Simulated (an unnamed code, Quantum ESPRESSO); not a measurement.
# PrP (Fm-3m): from the cell to the phonon bands, part 3 of 4

Aim: the phonon dispersion of PrP (Fm-3m), checked by a second program.

Quantum ESPRESSO 7.5; DFT PBEsol, scalar-relativistic, plane waves, PseudoDojo norm-conserving, 4f in core pseudopotentials.

So far. Step 7 (Phonons on a q mesh): The acoustic modes at Γ come out as far as 5.2 cm⁻¹ from zero, where they should vanish, a small numerical error. Step 9 (Interpolated phonon bands): All branches are real along the path. The relaxed cell has a = 5.866 Å (conventional setting).

**10. Density of states**

Sums over the zone need many more wavevectors than were solved, so the interpolation is sampled on a dense mesh.

The input, matdyn.in:

```
 &input
    asr='crystal',
    flfrc='x.fc',
    dos=.true.,
    fldos='x.dos',
    nk1=13,
    nk2=13,
    nk3=13,
    deltaE=1.0,
    la2F=.true.,
 /
```

The run is started by

```
$ matdyn.x -in matdyn.in > matdyn.out
```

Numbers of over 12 decimals in the logs are rounded to 6 here.

The log of the run:

```text
[banner, memory and clock lines left out]
Program MATDYN v.7.5

 mass for atomic type   1 not given; uses mass from file x.fc
 mass for atomic type   2 not given; uses mass from file x.fc
 Norm of the difference between old and new effective charges:    0.000000

 Norm of the difference between old and new force-constants:   3.91733e-05

     Message from routine matdyn:
     Z* not found in file x.fc, TO-LO splitting at q=0 will be absent!
 Norm of the difference between old and new effective charges:    0.000000

 Norm of the difference between old and new force-constants:   0.000387994

 Norm of the difference between old and new effective charges:    0.000000

 Norm of the difference between old and new force-constants:   0.00036473

 Norm of the difference between old and new effective charges:    0.000000

 Norm of the difference between old and new force-constants:   0.00074387

 Norm of the difference between old and new effective charges:    0.000000

 Norm of the difference between old and new force-constants:   0.00138608

 Norm of the difference between old and new effective charges:    0.000000

 Norm of the difference between old and new force-constants:   0.00197279

 Norm of the difference between old and new effective charges:    0.000000

 Norm of the difference between old and new force-constants:   0.0024537

 Norm of the difference between old and new effective charges:    0.000000

 Norm of the difference between old and new force-constants:   0.00286312

 Norm of the difference between old and new effective charges:    0.000000

 Norm of the difference between old and new force-constants:   0.00324174

 Norm of the difference between old and new effective charges:    0.000000

 Norm of the difference between old and new force-constants:   0.00361656

 Norm of the difference between old and new effective charges:    0.000000

 Norm of the difference between old and new force-constants:   0.00399866

Note: The following floating-point exceptions are signalling: IEEE_UNDERFLOW_FLAG
```

Numbers from this step:

```
share of modes beyond 3i cm⁻¹ on the dense interpolated mesh : 0
zero-point energy per atom                                   : 33.44 meV
heat capacity at 300 K                                       : 23.25 J/(mol atoms K)
vibrational entropy at 300 K                                 : 31.91 J/(mol atoms K)
```

The phonon density of states has structure finer than the step of the table below, so its rows give means over 10 cm⁻¹, whole bins alone (the curve runs from 0 to 295 cm⁻¹). Peaks (cm⁻¹: height): total 109.0: 0.0868, 115.0: 0.0825, 137.0: 0.0426, 240.0: 0.133, 245.0: 0.144, 281.0: 0.0408; P 240.0: 0.128, 245.0: 0.137, 281.0: 0.0394; Pr 109.0: 0.0836, 115.0: 0.0802, 137.0: 0.0415.

Tetrahedra. The phonon density of states by wavenumber; means over each step; values in 1/cm⁻¹/cell:

| wavenumber (cm⁻¹) | total | P | Pr |
| --- | --- | --- | --- |
| 10 | 4.1e-5 | 6.5e-6 | 3.5e-5 |
| 20 | 1.6e-4 | 2.7e-5 | 1.3e-4 |
| 30 | 9.6e-4 | 1.6e-4 | 8.0e-4 |
| 40 | 0.00190 | 3.0e-4 | 0.00160 |
| 50 | 0.00411 | 6.0e-4 | 0.00351 |
| 60 | 0.00687 | 9.2e-4 | 0.00596 |
| 70 | 0.0111 | 0.00133 | 0.00982 |
| 80 | 0.0169 | 0.00174 | 0.0152 |
| 90 | 0.0262 | 0.00222 | 0.0240 |
| 100 | 0.0457 | 0.00292 | 0.0428 |
| 110 | 0.0737 | 0.00265 | 0.0710 |
| 120 | 0.0254 | 0.00105 | 0.0243 |
| 130 | 0.0198 | 8.4e-4 | 0.0189 |
| 140 | 0.0343 | 9.9e-4 | 0.0333 |
| 150 | 0.0247 | 6.6e-4 | 0.0240 |
| 160 | 0.00760 | 1.9e-4 | 0.00741 |
| 170 | 5.4e-4 | 7.0e-6 | 5.4e-4 |
| 180 | 0 | 0 | 0 |
| 190 | 0 | 0 | 0 |
| 200 | 0 | 0 | 0 |
| 210 | 2.5e-4 | 2.1e-4 | 4.2e-5 |
| 220 | 0.0159 | 0.0140 | 0.00192 |
| 230 | 0.0586 | 0.0534 | 0.00519 |
| 240 | 0.108 | 0.103 | 0.00485 |
| 250 | 0.0243 | 0.0230 | 0.00130 |
| 260 | 0.0163 | 0.0157 | 6.0e-4 |
| 270 | 0.0291 | 0.0282 | 9.4e-4 |
| 280 | 0.0345 | 0.0333 | 0.00120 |
| 290 | 0.0132 | 0.0127 | 5.3e-4 |

Harmonic thermodynamic functions per atom, summed over the density of states scaled to three modes an atom; melting is ignored. Thermodynamic functions:

| T (K) | F_vib (meV/atom) | S (J/mol-atom/K) | C_V (J/mol-atom/K) |
| --- | --- | --- | --- |
| 0 | 33.44 | 0 | 0 |
| 50 | 33.06 | 2.75 | 6.341 |
| 100 | 29.79 | 9.991 | 14.82 |
| 200 | 12.42 | 22.81 | 21.41 |
| 300 | -16.18 | 31.91 | 23.25 |
| 400 | -52.93 | 38.71 | 23.97 |
| 500 | -95.94 | 44.1 | 24.31 |
| 600 | -144 | 48.55 | 24.5 |
| 700 | -196.3 | 52.34 | 24.62 |
| 800 | -252.3 | 55.63 | 24.69 |
| 900 | -311.5 | 58.54 | 24.74 |
| 1000 | -373.6 | 61.15 | 24.78 |

At 300 K the heat capacity has reached 93 % of the Dulong-Petit value.

**11. Cross-check with the unnamed code**

A second program on the same cell, potentials, cutoff and meshes tests the implementation of the phonon response, not its convergence. Its couplings are summed in its own way. Its k mesh is centred on Γ.

This step: DFT PBEsol, scalar-relativistic, plane waves, norm-conserving pseudopotentials, 4f in core (unnamed code).

The input, input.yaml:

```yaml
crystal:
  lattice:
    - [-2.932797152, 0.0, 2.932797152]
    - [0.0, 2.932797152, 2.932797152]
    - [-2.932797152, 2.932797152, 0.0]
  atoms:
    - { symbol: Pr, position: [0.5, 0.5, 0.5] }
    - { symbol: P, position: [0.0, 0.0, 0.0] }
kpoints:
  mp_grid: { grid: [12, 12, 12] }
hamiltonian:
  xc: pbesol
  pseudopotentials:
    kind: nc
    paw: { Pr: "pseudopotentials/pbe/nc/lanthanide_3plus/Pr.nc.paw" }
    accuracy: standard
scf:
  occupations: { method: methfessel_paxton, width: 0.27211 }
output:
  eigenvalues: true
basis:
  ecutwfc: 598.65
phonons:
  method: dfpt
  qmesh: [4, 4, 4]
  temperatures: { t_max: 1000, t_step: 50 }
  qpath:
    path:
      - [[0.0, 0.0, 0.0], [0.0, 0.5, 0.5], [0.0, 0.625, 0.375]]
      - [[-0.375, 0.375, 0.0], [0.0, 0.0, 0.0], [0.0, 0.5, 0.0], [-0.25, 0.5, 0.25], [0.0, 0.5, 0.5]]
    npoints: 12
  electrical_resistivity: { temperatures: [77, 300], mesh: [24, 24, 24] }
```

The run is started by

```
$ dft run input.yaml --threads 4 --pin off --max-ram 8192MiB --backend cpu --events-out ev --progress --plain --runs-dir out
```

The log of the run:

```text
Warning: basis.ecutwfc = 598.65 eV is below the records' recommended 653.07327 eV, and the density's cutoff is lower with it unless basis.ecutrho_ratio is high enough to keep the records' density cutoff: compare with a run at a higher cutoff
Warning: <dir> the record states the generating functional pbe (its physics header spells it `PBE`), which answers neither for hamiltonian.xc's functional nor for the pbesol family's — results may be inconsistent (PPs are generated against a specific XC)
Engine: dft, x86_64-unknown-linux-gnu
Pseudopotentials: kind: nc
Pseudopotential: Pr, nc, valence charge 11, recommended cutoff 653.07327 eV (normal), <dir>
Pseudopotential: P, nc, valence charge 5, recommended cutoff 598.650497 eV (normal), P.nc.paw (PseudoDojo's, or run here from an input of PseudoDojo's; its table is named by hamiltonian.pseudopotentials.accuracy)
Functional definition: PBEsol
  exchange = pbesol_x
  correlation = pbesol_c
Crystal: 2 atoms, lattice volume = 50.452 Å³
Basis set: ecut = 598.65 eV, 1687 PW (Γ), exchange–correlation on 72×72×72 points (8 copies of the dense FFT grid, shifted against one another)
Bands: 12, of which v1, the nominal top of the filled ones, is band 8 counted from 1 (7 counted from 0)
Symmetry: 48 space group operations
k-points: 72 of 1728
Non-local potential: Pr, projectors of the file, l = 0: 2, l = 1: 2, l = 2: 2, l = 3: 1
Non-local potential: P, projectors of the file, l = 0: 2, l = 1: 2, l = 2: 2
Initial density: superposition of atomic densities (chi_scale 0.1, normalization cell, long waves kept (reshape's long-wave potential 0.00 eV rms))
Initial wavefunctions: pseudopotential atomic-orbital guess
Functional: x = pbesol(κ = 0.804, μ = 0.123457), c = pbesol(β = 0.046)
SCF iter   1: F=—  HF=-1192.085102 eV  |F-HF|=—  |Δ(HF+E_count)|=         —  Δρ=1.90e-2  dr2=2.10e-1  ethr=3.10e-3  ⟨swp⟩=5.4  Hψ=5071  notcnv=0
preconditioner: auto → Kerker (q_TF=auto, 2.253 Å⁻¹)  [metal: Δε(μ)=0.148 eV  Ē_g=13.243 eV  σ=0.272 eV  W_gap=0.43  n_scr=14 (ndim 8)  ℏωp=19.6 eV  f_vac=0.000  D(μ)=0.20/eV (n_scr^D=0)]
SCF iter   2: F=—  HF=-1192.063891 eV  |F-HF|=—  |Δ(HF+E_count)|=   2.12e-2  S|Δr|=    0.00e0  Δρ=1.21e-2  dr2=8.03e-2  ethr=1.31e-3  ⟨swp⟩=1.0  Hψ=1440  notcnv=0
SCF iter   3: F=—  HF=-1192.055689 eV  |F-HF|=—  |Δ(HF+E_count)|=   8.20e-3  S|Δr|=    0.00e0  Δρ=1.55e-3  dr2=1.74e-3  ethr=5.02e-4  ⟨swp⟩=1.0  Hψ=864  notcnv=0
SCF iter   4: F=—  HF=-1192.055857 eV  |F-HF|=—  |Δ(HF+E_count)|=   1.68e-4  S|Δr|=    0.00e0  Δρ=5.62e-4  dr2=1.61e-4  ethr=1.09e-5  ⟨swp⟩=2.5  Hψ=1270  notcnv=0
SCF iter   5: F=—  HF=-1192.055886 eV  |F-HF|=—  |Δ(HF+E_count)|=   2.88e-5  S|Δr|=    0.00e0  Δρ=9.61e-5  dr2=1.57e-6  ethr=1.01e-6  ⟨swp⟩=2.2  Hψ=1390  notcnv=0
SCF iter   6: F=—  HF=-1192.055886 eV  |F-HF|=—  |Δ(HF+E_count)|=   3.43e-7  S|Δr|=    0.00e0  Δρ=1.94e-5  dr2=1.24e-7  ethr=9.79e-9  ⟨swp⟩=2.0  Hψ=1438  notcnv=0
SCF iter   7: F=—  HF=-1192.055886 eV  |F-HF|=—  |Δ(HF+E_count)|=  7.86e-10  S|Δr|=    0.00e0  Δρ=3.47e-6  dr2=2.77e-9  ethr=7.78e-10  ⟨swp⟩=2.4  Hψ=1436  notcnv=0
SCF iter   8: F=-1192.055886 eV  HF=-1192.055886 eV  |F-HF|=2.27e-13  |Δ(HF+E_count)|=  2.23e-11  S|Δr|=    0.00e0  Δρ=1.58e-7  dr2=7.49e-12  ethr=1.00e-12  ⟨swp⟩=5.7  Hψ=4983  notcnv=0
the search or the solves at the SCF's close seem to have found levels that the self-consistency loop had missed (the run counts 3). By its estimate they hold under 1e-12 electrons; where the run keeps them, the occupations were computed again with them
SCF 1 converged in 8 iterations: F = -1192.055886 eV  dr2 = 7.49e-12
Initial density: read from a saved state, or passed on in memory by an earlier SCF of this step, an earlier step, the calling program or the single point that the run made first
iter 1 solved again at ethr=1.05e-7 eV; its pass at ethr=3.10e-3 eV (dr2=1.68e-5 eV) is discarded
SCF iter   1: F=—  HF=-1192.055886 eV  |F-HF|=—  |Δ(HF+E_count)|=         —  Δρ=9.09e-7  dr2=5.57e-10  ethr=1.05e-7  ⟨swp⟩=3.8  Hψ=8309  notcnv=0
eigensolver tolerance schedule: the retry pair's looser diagonalisation over-reported the residual by 30213.24 of it (diagonalisation noise at an unbounded share of the residual, at the tolerance the schedule requests for it); recorded, not acted on — ethr = c·dr2/N_el stays at c = 1.0e-1
preconditioner: auto → Kerker (q_TF=auto, 2.253 Å⁻¹)  [metal: Δε(μ)=0.134 eV  Ē_g=13.200 eV  σ=0.272 eV  W_gap=0.37  n_scr=14 (ndim 8)  ℏωp=19.6 eV  f_vac=0.000  D(μ)=0.24/eV (n_scr^D=0)]
[...]
SCF iter   3: F=—  HF=-1192.055886 eV  |F-HF|=—  |Δ(HF+E_count)|=  2.36e-11  S|Δr|=    0.00e0  Δρ=2.82e-7  dr2=5.27e-11  ethr=1.00e-12  ⟨swp⟩=1.0  Hψ=864  notcnv=0
SCF iter   4: F=-1192.055886 eV  HF=-1192.055886 eV  |F-HF|=3.18e-12  |Δ(HF+E_count)|=  1.23e-11  S|Δr|=    0.00e0  Δρ=7.57e-8  dr2=4.64e-12  ethr=1.00e-12  ⟨swp⟩=2.1  Hψ=2693  notcnv=0
SCF 2 converged in 4 iterations: F = -1192.055886 eV  dr2 = 4.64e-12
phonons: the bands overlap, so this run is a metal and interpolates without the dipole-dipole term. If the crystal is really an insulator or semiconductor, its LO-TO splitting is missing
NSCF: frozen V_eff on 72 k-points
WARN: eigensolver did not converge in 6 slots of this pass, the one above among them; of largest residual over every band (k=4): 1 band(s) unlocked (lowest unlocked band 11, counted from 0; max residual 2.07e-2 eV among the unlocked bands, 2.07e-2 eV over every band); of lowest unlocked band (k=4): band 11
NSCF: frozen V_eff on 163 k-points
DFPT response loops at q = (0, 0, 0) (fractional): preconditioner auto → Kerker (q_TF=auto, 2.253 Å⁻¹) (partly filled bands, converged f_vac=0.000); β = 1.00, the filter's whole step (`scf.mixing.beta` (0.50) is not read by the response loops under this deck's `scf.mixing.preconditioner`; to damp them name `kerker` or `kerker_dos`, under which they read `scf.mixing.beta`, and type it under 1.00, their step now; both keys bind the ground state too); Broyden in place of MSR1
NSCF: frozen V_eff on 1872 k-points
DFPT response loops at q = (0, 0, 0.25) (fractional): mixed as the last ones told, above
NSCF: frozen V_eff on 952 k-points
DFPT response loops at q = (0, 0, -0.5) (fractional): mixed as the last ones told, above
NSCF: frozen V_eff on 1020 k-points
DFPT response loops at q = (0, 0.25, 0.25) (fractional): mixed as the last ones told, above
NSCF: frozen V_eff on 3456 k-points
DFPT response loops at q = (0, 0.25, -0.5) (fractional): mixed as the last ones told, above
NSCF: frozen V_eff on 1872 k-points
DFPT response loops at q = (0, 0.25, -0.25) (fractional): mixed as the last ones told, above
NSCF: frozen V_eff on 560 k-points
[...]
SCF 3 converged in 8 iterations: F = -1192.055886 eV  dr2 = 7.43e-12
NSCF: frozen V_eff on 72 k-points
NSCF: frozen V_eff on 72 k-points
[...]
SCF converged after 8 iterations
Stability not checked: this state was not tested for a lower state beside it, because cold or Methfessel-Paxton smearing, or corrected tetrahedra, fill the levels in a way that the test cannot read (fill_not_monotonic; see scf.lower_state_search)
Free energy (F): -1192.055886 eV
Harris-Foulkes:  -1192.055886 eV  (|F-HF|=2.27e-13)
Internal energy: -1192.058049 eV  (E = F + TS)
E sigma→0 (E₀):  -1192.056427 eV
Entropy (-TS):   0.002163 eV (1.082 meV/atom)
Fermi energy:    9.679792 eV
Step filling:    the computed levels leave a gap of 0.1339 eV = 0.5 smearing widths at the electron count; against every level under it full and every level over it empty, smearing changes F+E_penalty+E_count by +0.924 meV and its σ→0 estimate by +0.384 meV
--- Per-component energies (eV) ---
  E_band       = -49.077737
  E_kinetic    = 301.117104
  E_local      = -450.197358  (includes V_loc(G=0)·N_el)
  E_nonlocal   = 91.245997
  E_hartree    = 122.219077
  E_xc         = -287.651770
  E_vxc        = -235.681616  (∫ρ·V_xc dr)
  E_ewald      = -968.791099
  E_smearing   = 0.002163  (= −TS)
  E_closure    = -0.000000  (closes the sum)
  Σ components = -1192.055886   (vs F -1192.055886, Δ=0.00e0)
--- Band table (eV; the first three rows and the last of 72) ---
  k-point 0: bands = [... 4 lower, -0.1037, 10.1178, 10.1178, 10.1178, 11.0221, 11.0221, 11.0221, 11.8797]
  k-point 1: bands = [... 4 lower, -0.0040, 9.5214, 9.6721, 9.6721, 11.1904, 11.1904, 11.2934, 12.4220]
  k-point 2: bands = [... 4 lower, 0.2728, 8.5330, 8.9802, 8.9802, 11.5615, 11.5615, 11.5874, 13.5246]
  k-point 71: bands = [... 4 lower, 0.8611, 7.6102, 8.1451, 8.1451, 12.4966, 12.4966, 14.3881, 14.9877]
--- Phonons (Γ-DFPT): 2 representative perturbations + reference (Σ response iterations 7) ---
  ASR residual: 4.588e-5 → 0.000e0 eV/Å²; symmetrization residual: 6.760e-8 eV/Å²
  ASR residual per site (eV/Å²): 4.59e-5 1.28e-5
  Γ frequencies (cm⁻¹): 0.00 0.00 0.00 212.36 212.36 212.36
--- Phonons (arbitrary-q DFPT): 8 irreducible q on the 4×4×4 mesh ---
  q = [0.0000, 0.0000, 0.0000] (star 1, of the zone-centre solve; hermiticity 3.21e-8, symmetrization 5.06e-15): -0.00 -0.00 0.00 212.36 212.36 212.36
  q = [0.0000, 0.0000, 0.2500] (star 8, 2 solved perturbations on 936 of 1728 k-point pairs; hermiticity 5.41e-10, symmetrization 1.52e-13, the responses' own estimated error 1.1e-7 eV/Å²): 77.56 77.56 111.96 230.49 230.49 284.05
  q = [0.0000, 0.0000, -0.5000] (star 4, 2 solved perturbations on 476 of 1728 k-point pairs; hermiticity 6.98e-14, symmetrization 3.29e-14, the responses' own estimated error 1.0e-7 eV/Å²): 108.24 108.24 169.61 240.87 240.87 289.89
  q = [0.0000, 0.2500, 0.2500] (star 6, 4 solved perturbations in 1608 linear systems a pass and spin channel, the states on 510 of 1728 k-point pairs; hermiticity 1.74e-10, symmetrization 2.02e-14, the responses' own estimated error 1.0e-7 eV/Å²): 64.56 64.56 125.46 224.15 224.15 271.39
  q = [0.0000, 0.2500, -0.5000] (star 24, 4 solved perturbations in 5328 linear systems a pass and spin channel, the states on 1728 of 1728 k-point pairs; hermiticity 5.21e-10, symmetrization 1.54e-14, the responses' own estimated error 1.2e-7 eV/Å²): 104.58 114.43 142.11 231.16 246.95 271.34
  q = [0.0000, 0.2500, -0.2500] (star 12, 4 solved perturbations in 2892 linear systems a pass and spin channel, the states on 936 of 1728 k-point pairs; hermiticity 8.92e-10, symmetrization 1.58e-14, the responses' own estimated error 1.4e-7 eV/Å²): 90.58 109.01 150.02 242.30 242.69 280.78
  q = [0.0000, -0.5000, -0.5000] (star 3, 4 solved perturbations in 886 linear systems a pass and spin channel, the states on 280 of 1728 k-point pairs; hermiticity 4.31e-10, symmetrization 7.99e-14, the responses' own estimated error 1.2e-7 eV/Å²): 97.14 97.14 128.41 216.41 216.41 252.22
  q = [0.2500, -0.5000, -0.2500] (star 6, 4 solved perturbations in 1544 linear systems a pass and spin channel, the states on 510 of 1728 k-point pairs; hermiticity 4.40e-10, symmetrization 3.49e-14, the responses' own estimated error 1.2e-7 eV/Å²): 113.72 113.72 136.05 244.13 244.13 263.05
  sum rule: each row above includes the acoustic sum rule's correction from the zone centre's row sums; it moved no ω² by more than (0.34 cm⁻¹)²
  mesh force constants: q→R imaginary residual 2.51e-18; ASR residual 4.588e-5 → 0.000e0 eV/Å²; symmetrization residual 2.665e-15 eV/Å²
  interpolated dispersion: 74 rows × 6 modes
  density of states and harmonic sums: on the 20×20×20 q-mesh, interpolated from the force constants of a 4×4×4 supercell (no non-analytic term)
  largest difference from the sums on the solved wave vectors: F 1.23e-2 eV, S 1.63e-5 and C_V 4.01e-6 eV/K
  zero-point energy: 0.066883 eV/cell   skipped modes (ω ≤ 0): 3   left out of the sums: 6.25e-5 of the cell's modes: C_V's classical limit lies that fraction below 3 k_B per atom; for a crystal, a wire or a layer, F and S can be off by more, and a phonons.interpolated_qmesh denser along its periods is the remedy for the sampling
--- Electrical resistivity: potentials and phonons of a 4×4×4 supercell ---
  scattering by harmonic phonons alone, with no dipole-dipole term; scattering by other electrons, impurities, surfaces and spin disorder is left out, and so is spin–orbit coupling
  the resistivity is that of a variational response, whose dependence on the energy is improved iteratively
  at the Fermi level of each mesh (of a tensor a third of its trace):
           mesh   spin    states/(eV spin)  plasma energy (eV)         λ      λ_tr    ħω_log (meV)
       24×24×24                     0.1215              2.2118    0.1149    0.1252          23.569
       12×12×12                     0.1141              2.0941    0.1099    0.1164          24.281
          6×6×6                     0.1895              1.8977    0.1549    0.1626          25.420
  resistivity on the deck's mesh, µΩ·cm:
     T (K)       trace/3  mesh converged            xx            yy            zz    lowest order   relaxation time
     77.00      2.0839e0             yes      2.0839e0      2.0839e0      2.0839e0        2.7977e0          2.0235e0
    300.00      2.7333e1              no      2.7333e1      2.7333e1      2.7333e1        2.8554e1          2.5696e1
  mean free path at 77 K (of a tensor a third of its trace): 389 nm by what each carries, 307 by the Fermi surface alone
  Hall coefficient in a weak field at 77 K (a third of the trace): 2.002e-9 m³/C (as a tensor it moves by 8.5 % between the two finest meshes); by each state's relaxation time: 1.221e-9 m³/C; by a constant relaxation time: -1.079e-9 m³/C
  mean free path at 300 K (of a tensor a third of its trace): 25.9 nm by what each carries, 23.4 by the Fermi surface alone
  Hall coefficient in a weak field at 300 K (a third of the trace): 1.011e-9 m³/C (as a tensor it moves by 0.7 % between the two finest meshes); by each state's relaxation time: 6.636e-10 m³/C; by a constant relaxation time: -1.032e-9 m³/C
  the resistivity times a path that all electrons share, by the Fermi surface of the deck's mesh alone (a third of the trace): 6.403e-15 Ω·m²
  not converged in the mesh (λ; λ_tr; the resistivity at 300 K by 3.74 %): between neighbouring meshes, the two finest first, λ moves by 4.32 % and 40.89 %, λ_tr by 6.98 % and 39.69 % and the resistivity by up to 3.74 % and 67.13 %; an estimate, no bound, puts it up to 3.6e-8 % above the Boltzmann equation's exact value after up to 4 iterations (at most 30 are made, fewer where the estimate is under 1.0e-6 % of each spin channel's own resistivity)
  vibrations of 64 cells: unjudged by the run; compare a larger repeat
  the changes of the potential over all sites missed a rigid shift's by 0.00 % (the site terms' by 0.00 %)
  at the force constants' own smearing the fine mesh and the k-points of their solves give squared frequencies that differ by 1.1 % of the larger at the most, at (0, 0, 0)
```

It took 2.9 min on 4 threads; peak memory 4.7 GiB.

This step gave:

```
sum-rule residual before enforcement                               : 4.59e-5 eV/Å²
electron-phonon coupling constant                                  : 0.1149
logarithmic mean frequency weighted by the coupling                : 273.5 K
highest optical zone-centre mode (no LO-TO term)                   : 212.4 cm⁻¹
lowest optical zone-centre mode                                    : 212.4 cm⁻¹
lowest mode on the q mesh (acoustic ones at the zone centre apart) : 64.56 cm⁻¹
vibrational entropy at 300 K                                       : 31.93 J/(mol atoms K)
```

(Part 3 of 4 ends here.)

[Host names and launcher messages were left out of these logs when they were recorded.]

[Logs are printed without paths, hosts, clocks, repeated set-up lines and the standing remarks that a program may print on its own settings, such as how far it seeks lower states.]

[Hosts, paths, dates, database ids (printed as entryN), source tags and the programs' standing remarks are cut or masked in the printed files.]
